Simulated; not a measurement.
# Quasiparticle gap of InSe (layers cut from the bulk crystal), part 2 of 3

Aim: the quasiparticle gap of InSe (layers cut from the bulk crystal), starting from PBE.

PBE, then G0W0 on it, plane waves, PAW. Known limits of the many-body steps: not at the basis limit; coarse mesh for a sheet; no spin-orbit coupling.

So far: Set-up; Relaxation.

## (3) Bands along the symmetry lines

The cheap functional maps the bands first; the places of the edges decide which points the dearer methods must see.

This step: DFT, PBE, plane waves, PAW.

The cell differs from the one that the last finished run ended in (c 73.900 → 67.200 Å).

input.yaml

```yaml
crystal:
  lattice:
    - [4.0343717176, 0.0, 0.0]
    - [-2.0171858588, 3.4938683957, 0.0]
    - [0.0, 0.0, 67.2]
  atoms:
    - { symbol: Se, position: [0.3333333333, 0.6666666667, 0.3362946616] }
    - { symbol: In, position: [0.6666666667, 0.3333333333, 0.3554941913] }
    - { symbol: In, position: [0.6666666667, 0.3333333333, 0.3970705408] }
    - { symbol: Se, position: [0.3333333333, 0.6666666667, 0.4162101768] }
    - { symbol: Se, position: [0.6666666667, 0.3333333333, 0.4601272497] }
    - { symbol: In, position: [0.0, 0.0, 0.4792241869] }
    - { symbol: In, position: [0.0, 0.0, 0.5207758131] }
    - { symbol: Se, position: [0.6666666667, 0.3333333333, 0.5398727503] }
    - { symbol: Se, position: [0.3333333333, 0.6666666667, 0.5837898232] }
    - { symbol: In, position: [0.6666666667, 0.3333333333, 0.6029294592] }
    - { symbol: In, position: [0.6666666667, 0.3333333333, 0.6445058087] }
    - { symbol: Se, position: [0.3333333333, 0.6666666667, 0.6637053384] }
  periodic: [true, true, false]
kpoints:
  mp_grid: { grid: [6, 6, 1] }
  band_path:
    path:
      - [0, 0, 0]
      - [0.5, 0, 0]
      - [0.3333333333333, 0.3333333333333, 0]
      - [0, 0, 0]
    npoints: 10
hamiltonian:
  xc: pbe
scf:
  occupations: { method: fermi_dirac, width: 0.02 }
  n_extra_bands: 8
output:
  eigenvalues: true
  forces: true
  stress: true
  write_density: true
  write_potential: true
  elf: true
  volumetric_format: npy
```

Started as:

```
$ dft run input.yaml --threads 3 --pin off --max-ram 92160MiB --backend cuda --events-out ev --progress --plain --runs-dir out --devices 1 --max-vram 13GiB
```

Numbers of over 12 decimals in the logs are rounded to 6 here.

What it wrote:

```text
[...]
GPUs: using 1 of 1 available (devices: 1).
[...]
GPU FFT provider: cuFFT
GPU libraries: cuBLAS 13.8.2, cuFFT 12.4.0, cuSOLVER 12.3.4
Crystal: 12 atoms, lattice volume = 947.222 Å³
Basis set: ecut = 420 eV, 18573 PW (Γ), exchange–correlation on 54×54×900 points (8 copies of the dense FFT grid, shifted against one another)
Bands: 95, of which v1, the nominal top of the filled ones, is band 87 counted from 1 (86 counted from 0)
Symmetry: 12 space group operations
[...]
k-points: 7 of 36 (time reversal used)
[...]
GPU buffer pool allocated for 328050 grid points (all kernels)
[...]
SCF iter   1: F=—  HF=-66407.690586 eV  |F-HF|=—  |Δ(HF+E_count)|=         —  Δρ=1.16e-3  dr2=8.37e-2  ethr=1.77e-3  ⟨swp⟩=9.7  Hψ=3296  notcnv=0  defer=1
[...]
SCF iter  10: F=-66407.681110 eV  HF=-66407.681110 eV  |F-HF|=9.53e-9  |Δ(HF+E_count)|=   1.67e-8  Δρ=5.33e-7  dr2=3.93e-9  ethr=5.75e-11  ⟨swp⟩=22.7  Hψ=6763  notcnv=0
SCF 1 converged in 10 iterations: F = -66407.681110 eV  dr2 = 3.93e-9
[...]
NSCF: frozen V_eff on 31 k-points
SCF converged after 10 iterations
Free energy (F): -66407.681110 eV
[...]
Internal energy: -66407.681110 eV  (E = F + TS)
E sigma→0 (E₀):  -66407.681110 eV
Fermi energy:    -5.109149 eV
[...]
--- Forces (eV/Å), atoms counted from 1 ---
  atom   1  Se    -0.00000000    -0.00000000    -0.07625798
  atom   2  In     0.00000000     0.00000000    -0.07139274
  atom   3  In     0.00000000     0.00000000    -0.00019327
  atom   4  Se     0.00000000    -0.00000000    -0.02140322
  atom   5  Se    -0.00000000    -0.00000000     0.01244816
  atom   6  In     0.00000000     0.00000000    -0.00700265
  atom   7  In     0.00000000     0.00000000     0.00700265
  atom   8  Se    -0.00000000    -0.00000000    -0.01244816
  atom   9  Se     0.00000000    -0.00000000     0.02140322
  atom  10  In     0.00000000     0.00000000     0.00019327
  atom  11  In     0.00000000     0.00000000     0.07139274
  atom  12  Se    -0.00000000    -0.00000000     0.07625798
  max |Σ_I F_I| component: 6.48e-17 eV/Å
--- 2D stress c σ (N/m, compression-positive) ---
        4.020157       0.000000       0.000000
        0.000000       4.020157       0.000000
        0.000000       0.000000       0.000000
  P = ½ c Tr σ = 4.0202 N/m
--- Band table (eV; the first three rows and the last of 7) ---
  k-point 0: bands = [... 83 lower, -6.3550, -6.3550, -6.0890, -5.5384, -4.6965, -4.1492, -3.7290, -3.1745, ... 4 higher]
  k-point 1: bands = [... 83 lower, -6.5940, -6.2063, -5.8835, -5.5692, -3.6056, -3.4457, -3.2570, -2.5364, ... 4 higher]
  k-point 2: bands = [... 83 lower, -7.0306, -6.4531, -6.3525, -6.2370, -3.6815, -3.6727, -3.4245, -3.4053, ... 4 higher]
  k-point 6: bands = [... 83 lower, -7.2453, -7.0906, -6.9740, -6.8617, -3.5441, -3.4293, -3.4049, -2.9373, ... 4 higher]
```

Run time: 12 s. Hardware: 1 × NVIDIA H100 80GB HBM3 (shared by 6 runs) with 3 threads of AMD EPYC 7R13 (Zen 3), shared host; peak memory 1.4 GiB; 21 s of CPU time.

In the SCF lines HF is the Harris–Foulkes energy and dr2 the Hartree energy of the density residual, in eV; the loop may stop once dr2 is under the threshold and the program's other checks hold. Hψ counts applications of the Hamiltonian.

Numbers from this step:

| Property | Result |
| --- | --- |
| filled bands | 87 |
| gap | 0.7836 eV |
| valence top at | k = (0.100, 0.000, 0.000) |
| conduction bottom at | Γ |
| least direct gap | 0.8419 eV |
| cell height | 67.2 Å |
| thickness between outer atoms | 22.00 Å |
| ionisation potential (top face) | 5.480 eV |
| electron affinity (top face) | 4.696 eV |

The gap is indirect, with the least direct gap 0.06 eV higher.

Electronic bands along the path, in eV, zero at the top of the highest nominally filled band:

```tsv
point	band 84	band 85	band 86	band 87	band 88	band 89	band 90	band 91
Γ	-0.87	-0.87	-0.61	-0.06	0.78	1.33	1.75	2.31
halfway	-1.34	-0.72	-0.54	-0.39	2.06	2.15	2.29	2.33
M	-1.75	-1.48	-1.41	-1.28	1.46	1.55	1.78	1.79
halfway	-1.73	-1.43	-1.37	-1.32	1.97	2.13	2.14	2.23
K	-1.77	-1.61	-1.49	-1.38	1.94	2.05	2.08	2.54
halfway	-1.63	-0.69	-0.60	-0.52	2.38	2.49	2.58	2.76
Γ	-0.87	-0.87	-0.61	-0.06	0.78	1.33	1.75	2.31
```

Electrostatic potential energy in the ca plane at fractional y = 0.333, with atoms of In and Se within 0.2 Å of it. With pseudopotentials it is smooth inside the atoms' cores, unlike the true potential.

Ten even steps from '0' (-46 eV) to '9' (0 eV), each cell a mean:
```
99999999999999999999988767899876688999999987
99999999999999999999974213788731247899999744
99999999999999999999861000488400016899998556
99999999999999999999850000377300005899997567
99999999999999999999862001588510026899998556
99999999999999999999985324788742358999999755
99999999999999999999988778899887788999999987
99999999999999999999888889999998888899999999
99999999999999999998889999999999998889999999
99999999999999999998889999999999998889999999
99999999999999999999988889999998888899999999
```
Columns run along c (16.0 Å, from fractional 0.23 to 0.46 of the cell; values clipped at the 3rd and 97th percentile), rows up along a (4.0 Å). Atoms in or near the plane, at fractional coordinates: In at (0.36, 0.67), In at (0.40, 0.67), Se at (0.46, 0.67).

ELF in the ca plane at fractional y = 0.333, with atoms of In and Se within 0.2 Å of it. It is the smooth field of the valence electrons, not physical close to the nuclei.

Ten even steps from '0' (0.00) to '9' (0.85), each cell a mean:
```
00000000000000001234542222355322224442014888
00000000000000000012222223355332222210038998
00000000000000000001122001355310022110069974
00000000000000000001121000244200012100179961
00000000000000000001122001355310022110059985
00000000000000000012222223355332222220037998
00000000000000001245543222344322234542004788
00000000000000013567775322222222357775201245
00000000000000124678876421000012467887300001
00000000000000024678876421000012467887300011
00000000000000013467775322222222357765101355
```
Columns run along c (16.0 Å, from fractional 0.23 to 0.46 of the cell), rows up along a (4.0 Å). Atoms in or near the plane, at fractional coordinates: In at (0.36, 0.67), In at (0.40, 0.67), Se at (0.46, 0.67).

## (4) G0W0 on the 6×6×1 mesh

G0W0 replaces the xc potential by the self-energy, built once from these orbitals. Only a window of levels is corrected, while the sums run over the empty bands that the input names.

This step: G0W0 on PBE, plane waves, PAW.

input.yaml, the sections that differ from step 3:

```yaml
kpoints:
  mp_grid: { grid: [6, 6, 1] }
scf:
  occupations: { method: fixed }
  convergence: { dr2_threshold: 1.0e-10 }
gw:
  n_empty_bands: 1259
  ecut_chi: 70.0
  qp_bands: [v4, c4]
  qp_kpoints: band_edges
  screening: { model: contour_deformation }
# crystal, hamiltonian: as in step 3
# output: removed
```

What it wrote:

```text
GPUs: using 1 of 1 available (devices: 1).
[...]
GPU FFT provider: cuFFT
GPU libraries: cuBLAS 13.8.2, cuFFT 12.4.0, cuSOLVER 12.3.4
Crystal: 12 atoms, lattice volume = 947.222 Å³
Basis set: ecut = 420 eV, 18573 PW (Γ)
Bands: 105, of which v1, the nominal top of the filled ones, is band 87 counted from 1 (86 counted from 0)
Symmetry: 12 space group operations
[...]
k-points: 7 of 36 (time reversal used)
[...]
GPU buffer pool allocated for 328050 grid points (all kernels)
[...]
SCF iter   1: F=—  HF=-66407.690413 eV  |F-HF|=—  |Δ(HF+E_count)|=         —  Δρ=1.17e-3  dr2=8.26e-2  ethr=1.77e-3  ⟨swp⟩=6.4  Hψ=2666  notcnv=0  defer=109
[...]
SCF iter  14: F=-66407.681229 eV  HF=-66407.681229 eV  |F-HF|=1.02e-9  |Δ(HF+E_count)|=  1.89e-10  Δρ=2.18e-8  dr2=1.31e-11  ethr=1.00e-12  ⟨swp⟩=20.1  Hψ=4062  notcnv=0
SCF 1 converged in 14 iterations: F = -66407.681229 eV  dr2 = 1.31e-11
[...]
the band table was solved once the SCF had ended and its energy, with any forces and stress, was formed, with the checks that follow a solve (3519 applications of the Hamiltonian). They found nothing against the state; the energy, forces and stress were not computed again (output.eigenvalues in the input reference)
[...]
G₀W₀ screening: q 1/7
[... further progress lines ...]
SCF converged after 14 iterations
Free energy (F): -66407.681229 eV
[...]
Internal energy: -66407.681229 eV  (E = F + TS)
E sigma→0 (E₀):  -66407.681229 eV
Fermi energy:    -5.538263 eV
[...]
--- Band table (eV; the first three rows and the last of 7) ---
  k-point 0: bands = [... 83 lower, -6.3549, -6.3549, -6.0889, -5.5383, -4.6964, -4.1491, -3.7289, -3.1744, ... 14 higher]
  k-point 1: bands = [... 83 lower, -6.5940, -6.2062, -5.8834, -5.5691, -3.6055, -3.4456, -3.2569, -2.5363, ... 14 higher]
  k-point 2: bands = [... 83 lower, -7.0305, -6.4530, -6.3524, -6.2369, -3.6814, -3.6726, -3.4244, -3.4052, ... 14 higher]
  k-point 6: bands = [... 83 lower, -7.2452, -7.0904, -6.9739, -6.8616, -3.5440, -3.4293, -3.4047, -2.9372, ... 14 higher]
  ° read free of the cell's end (the report's vacuum.weakly_bound_levels)
--- G₀W₀: contour deformation, 7 samples at zero and on the imaginary axis and 2 off it, 36 q-points, 1259 empty bands' worth ---
  eigenvalues of the whole cell's RPA ε∞ on this k-mesh (on a slab, of 1 + 4πα/V) = 1.3248, 3.6946, 3.6946; static W/v taken at q = 0 is 0.365359
  gw.qp_kpoints: band_edges: 7 of 7 stored k-points solved, in 1 pass; an edge of the gap read off the rows below is read off those points alone
  `?` marks the rows in doubt; gw_qp.tsv's column doubts and the gw_qp event give each row's grounds
    ik  band        ε_KS         Σx   Σc(E_QP)       V_xc       Z   E_QP_lin       E_QP  E_QP is
     0    84     -6.3549   -17.9552     1.8064   -15.6931  0.7425    -6.8165    -6.8106  root
     0    85     -6.3549   -17.9552     1.8064   -15.6931  0.7425    -6.8165    -6.8106  root
     0    86     -6.0889   -15.2512     1.1521   -13.6054  0.7328    -6.5692    -6.5826  root
     0    87     -5.5383   -15.2174     0.8494   -14.0837  0.7525    -5.8240    -5.8226  root
     0    88     -4.6964   -10.6781    -2.6991   -13.6100  0.7758    -4.4629    -4.4636  root
     0    89     -4.1491   -10.8768    -2.7106   -13.9757  0.7569    -3.7791    -3.7608  root
     0    90     -3.7289   -10.7037    -3.0685   -14.1972  0.7584    -3.2950    -3.3040  root ?
     0    91     -3.1744    -8.3563    -3.5614   -12.3153  0.7728    -2.7804    -2.7767  root
     1    84     -6.5940   -17.7742     1.8712   -15.4242  0.7408    -7.0793    -7.0727  root
     1    85     -6.2062   -15.6015     1.4545   -13.5963  0.7394    -6.7514    -6.7568  root ?
     1    86     -5.8834   -15.9352     1.3747   -14.0771  0.7421    -6.3874    -6.3669  root
     1    87     -5.5691   -16.2203     1.2275   -14.5665  0.7507    -5.9994    -5.9954  root
     1    88     -3.6055   -10.9989    -3.1341   -14.5876  0.7662    -3.1462    -3.1509  root
     1    89     -3.4456   -10.8041    -3.2031   -14.4944  0.7582    -2.9497    -2.9584  root
     1    90     -3.2569   -10.9468    -3.3250   -14.7797  0.7577    -2.7368    -2.7491  root
     1    91     -2.5363    -7.5302    -3.7209   -11.6104  0.7623    -2.1792    -2.1770  root
     2    84     -7.0305   -17.4897     2.0084   -14.9632  0.7360    -7.5571    -7.5485  root
     2    85     -6.4530   -15.5623     1.4837   -13.5359  0.7398    -7.0066    -6.9958  root
     2    86     -6.3524   -15.5958     1.4324   -13.6208  0.7405    -6.9071    -6.8950  root
     2    87     -6.2369   -15.6007     1.3538   -13.7344  0.7476    -6.7568    -6.7493  root
     2    88     -3.6814    -7.2173    -3.3257   -10.7595  0.7794    -3.4639    -3.4649  root
     2    89     -3.6726    -8.9734    -3.3404   -12.6754  0.7730    -3.3082    -3.3111  root
     2    90     -3.4244    -9.0813    -3.3704   -12.8454  0.7642    -3.0255    -3.0307  root
     2    91     -3.4052    -9.7818    -3.3976   -13.6443  0.7601    -2.9301    -2.9403  root
     3    84     -7.2272   -17.3761     2.0722   -14.7709  0.7331    -7.7699    -7.7602  root
     3    85     -6.9586   -15.0329     1.5626   -12.8807  0.7330    -7.5653    -7.5482  root
     3    86     -6.8927   -15.1459     1.5510   -13.0076  0.7346    -7.4920    -7.4800  root
     3    87     -6.7629   -15.1088     1.4469   -13.1158  0.7460    -7.3178    -7.3090  root
     3    88     -4.0160    -8.8608    -3.2448   -12.4206  0.7774    -3.6992    -3.7011  root
     3    89     -3.9333    -8.2327    -3.1649   -11.6411  0.7756    -3.6887    -3.6898  root
     3    90     -3.6962    -8.8344    -3.2602   -12.4251  0.7681    -3.3610    -3.3657  root
     3    91     -3.6881    -9.3601    -3.3053   -13.0720  0.7645    -3.2749    -3.2815  root
     4    84     -7.1136   -16.8116     2.0818   -14.1894  0.7393    -7.6768    -7.6540  root
     4    85     -6.1714   -15.7302     1.4158   -13.7901  0.7440    -6.7067    -6.6957  root
     4    86     -6.0756   -16.0085     1.4269   -14.0641  0.7421    -6.6018    -6.5931  root
     4    87     -6.0046   -16.1385     1.4084   -14.2415  0.7470    -6.4998    -6.4932  root
     4    88     -3.1043   -10.7665    -3.4743   -14.7617  0.7589    -2.5752    -2.5834  root
     4    89     -2.9890   -10.9722    -3.5009   -15.0333  0.7504    -2.4160    -2.4288  root
     4    90     -2.9039   -10.9540    -3.5462   -15.0572  0.7510    -2.3360    -2.3468  root
     4    91     -2.7215    -7.5623    -3.5117   -11.3500  0.7664    -2.4436    -2.4455  root
     5    84     -7.1068   -16.8992     2.1480   -14.2276  0.7221    -7.6409    -7.6305  root
     5    85     -6.8239   -15.3232     1.5684   -13.1824  0.7367    -7.4105    -7.3963  root
     5    86     -6.7065   -15.3589     1.4967   -13.2895  0.7378    -7.2937    -7.2792  root
     5    87     -6.5779   -15.5204     1.4523   -13.5220  0.7460    -7.1331    -7.1239  root
     5    88     -3.4076    -8.4211    -3.3021   -12.0091  0.7710    -3.1201    -3.1217  root
     5    89     -3.2698    -9.4556    -3.3893   -13.2489  0.7649    -2.8616    -2.8659  root
     5    90     -3.2440    -7.7961    -3.2358   -11.2725  0.7652    -3.0017    -3.0033  root
     5    91     -3.2101    -8.6153    -3.3203   -12.2581  0.7628    -2.8848    -2.8876  root
     6    84     -7.2452   -16.8203     2.2761   -13.9898  0.7088    -7.8147    -7.7996  root
     6    85     -7.0904   -14.8446     1.4468   -12.8034  0.7496    -7.6962    -7.6848  root
     6    86     -6.9739   -15.0674     1.4615   -13.0116  0.7423    -7.5849    -7.5682  root
     6    87     -6.8616   -15.6174     1.5768   -13.4776  0.7408    -7.4356    -7.4245  root
     6    88     -3.5440    -7.2717    -3.2237   -10.6950  0.7733    -3.3435    -3.3444  root
     6    89     -3.4293    -6.9534    -3.2008   -10.3295  0.7690    -3.2531    -3.2539  root
     6    90     -3.4047    -7.1147    -3.2454   -10.5083  0.7760    -3.2561    -3.2566  root
     6    91     -2.9372   -10.0970    -3.6148   -14.2336  0.7591    -2.4060    -2.4154  root
```

It took 3.4 min on 1 × NVIDIA H100 80GB HBM3 (shared by 6 runs) with 3 threads; peak memory 6.7 GiB.

Numbers from this step:

* bands summed: 1346
* plane waves in the screening matrix: 1261
* q-points in the mesh: 36
* G0W0 gap on the mesh: 1.359 eV
* k of the valence top: 0, 0, 0
* k of the conduction bottom: 0, 0, 0
* starting gap on the mesh: 0.8419 eV
* Z at the valence top: 0.7525
* Z at the conduction bottom: 0.7758
* least direct G0W0 gap on the computed points: 1.359 eV

The gap on the mesh goes from 0.84 eV to 1.36 eV, a correction of +0.52 eV. Between the two edge states, bare exchange in place of the xc potential would open the gap by 4.07 eV, and correlation takes back 3.55 eV. The start differs from the 0.78 eV found before because this mesh misses an edge.

Limits: finite bands, cutoff and mesh; coarse mesh for a sheet; no spin-orbit coupling. v1 is the top filled band, c1 the lowest empty one. Levels before and after the correction, in eV, zero at the valence-band top of each column:

```tsv
	conduction bottom	valence top
Kohn-Sham	0.84	0.00
G0W0	1.36	0.00
```

```tsv
	level	occupation	energy (eV)
Kohn-Sham	Γ v4-v3	2	-0.817
Kohn-Sham	Γ v2	2	-0.551
Kohn-Sham	Γ v1	2	0.000
Kohn-Sham	Γ c1	0	0.842
Kohn-Sham	Γ c2	0	1.389
Kohn-Sham	Γ c3	0	1.809
Kohn-Sham	Γ c4	0	2.364
G0W0	Γ v4-v3	2	-0.988
G0W0	Γ v2	2	-0.760
G0W0	Γ v1	2	0.000
G0W0	Γ c1	0	1.359
G0W0	Γ c2	0	2.062
G0W0	Γ c3	0	2.519
G0W0	Γ c4	0	3.046
```

How the two edges are built up, in eV (the quasiparticle level is the starting level plus Σx plus Σc less Vxc):

```tsv
run	edge	start	Σx	Σc	Vxc	Z	QP
G0W0	valence top	-5.54	-15.22	0.85	-14.08	0.75	-5.82
G0W0	conduction bottom	-4.70	-10.68	-2.70	-13.61	0.78	-4.46
```

The mesh misses an edge: the PBE gap is 0.84 eV on it and 0.78 eV over path and its own mesh together. Taking the shift of +0.52 eV as rigid gives 1.30 eV for the zone.

[end of part 2 of 3]

[Paths, hosts, dates, memory and timing lines, banners, echoed tables and standing remarks are left out of the program output.]

[Logs are printed without paths, hosts, clocks, repeated set-up lines and the standing remarks that a program may print on its own settings, such as how far it seeks lower states.]

[Runs of the session that timed out or met a known fault of the program may be left out.]

[Cells called generated may have been cut or substituted from an entry of the Crystallography Open Database or the Materials Project.]

[Hosts, paths, dates, database ids (printed as entryN), source tags and the programs' standing remarks are cut or masked in the printed files.]
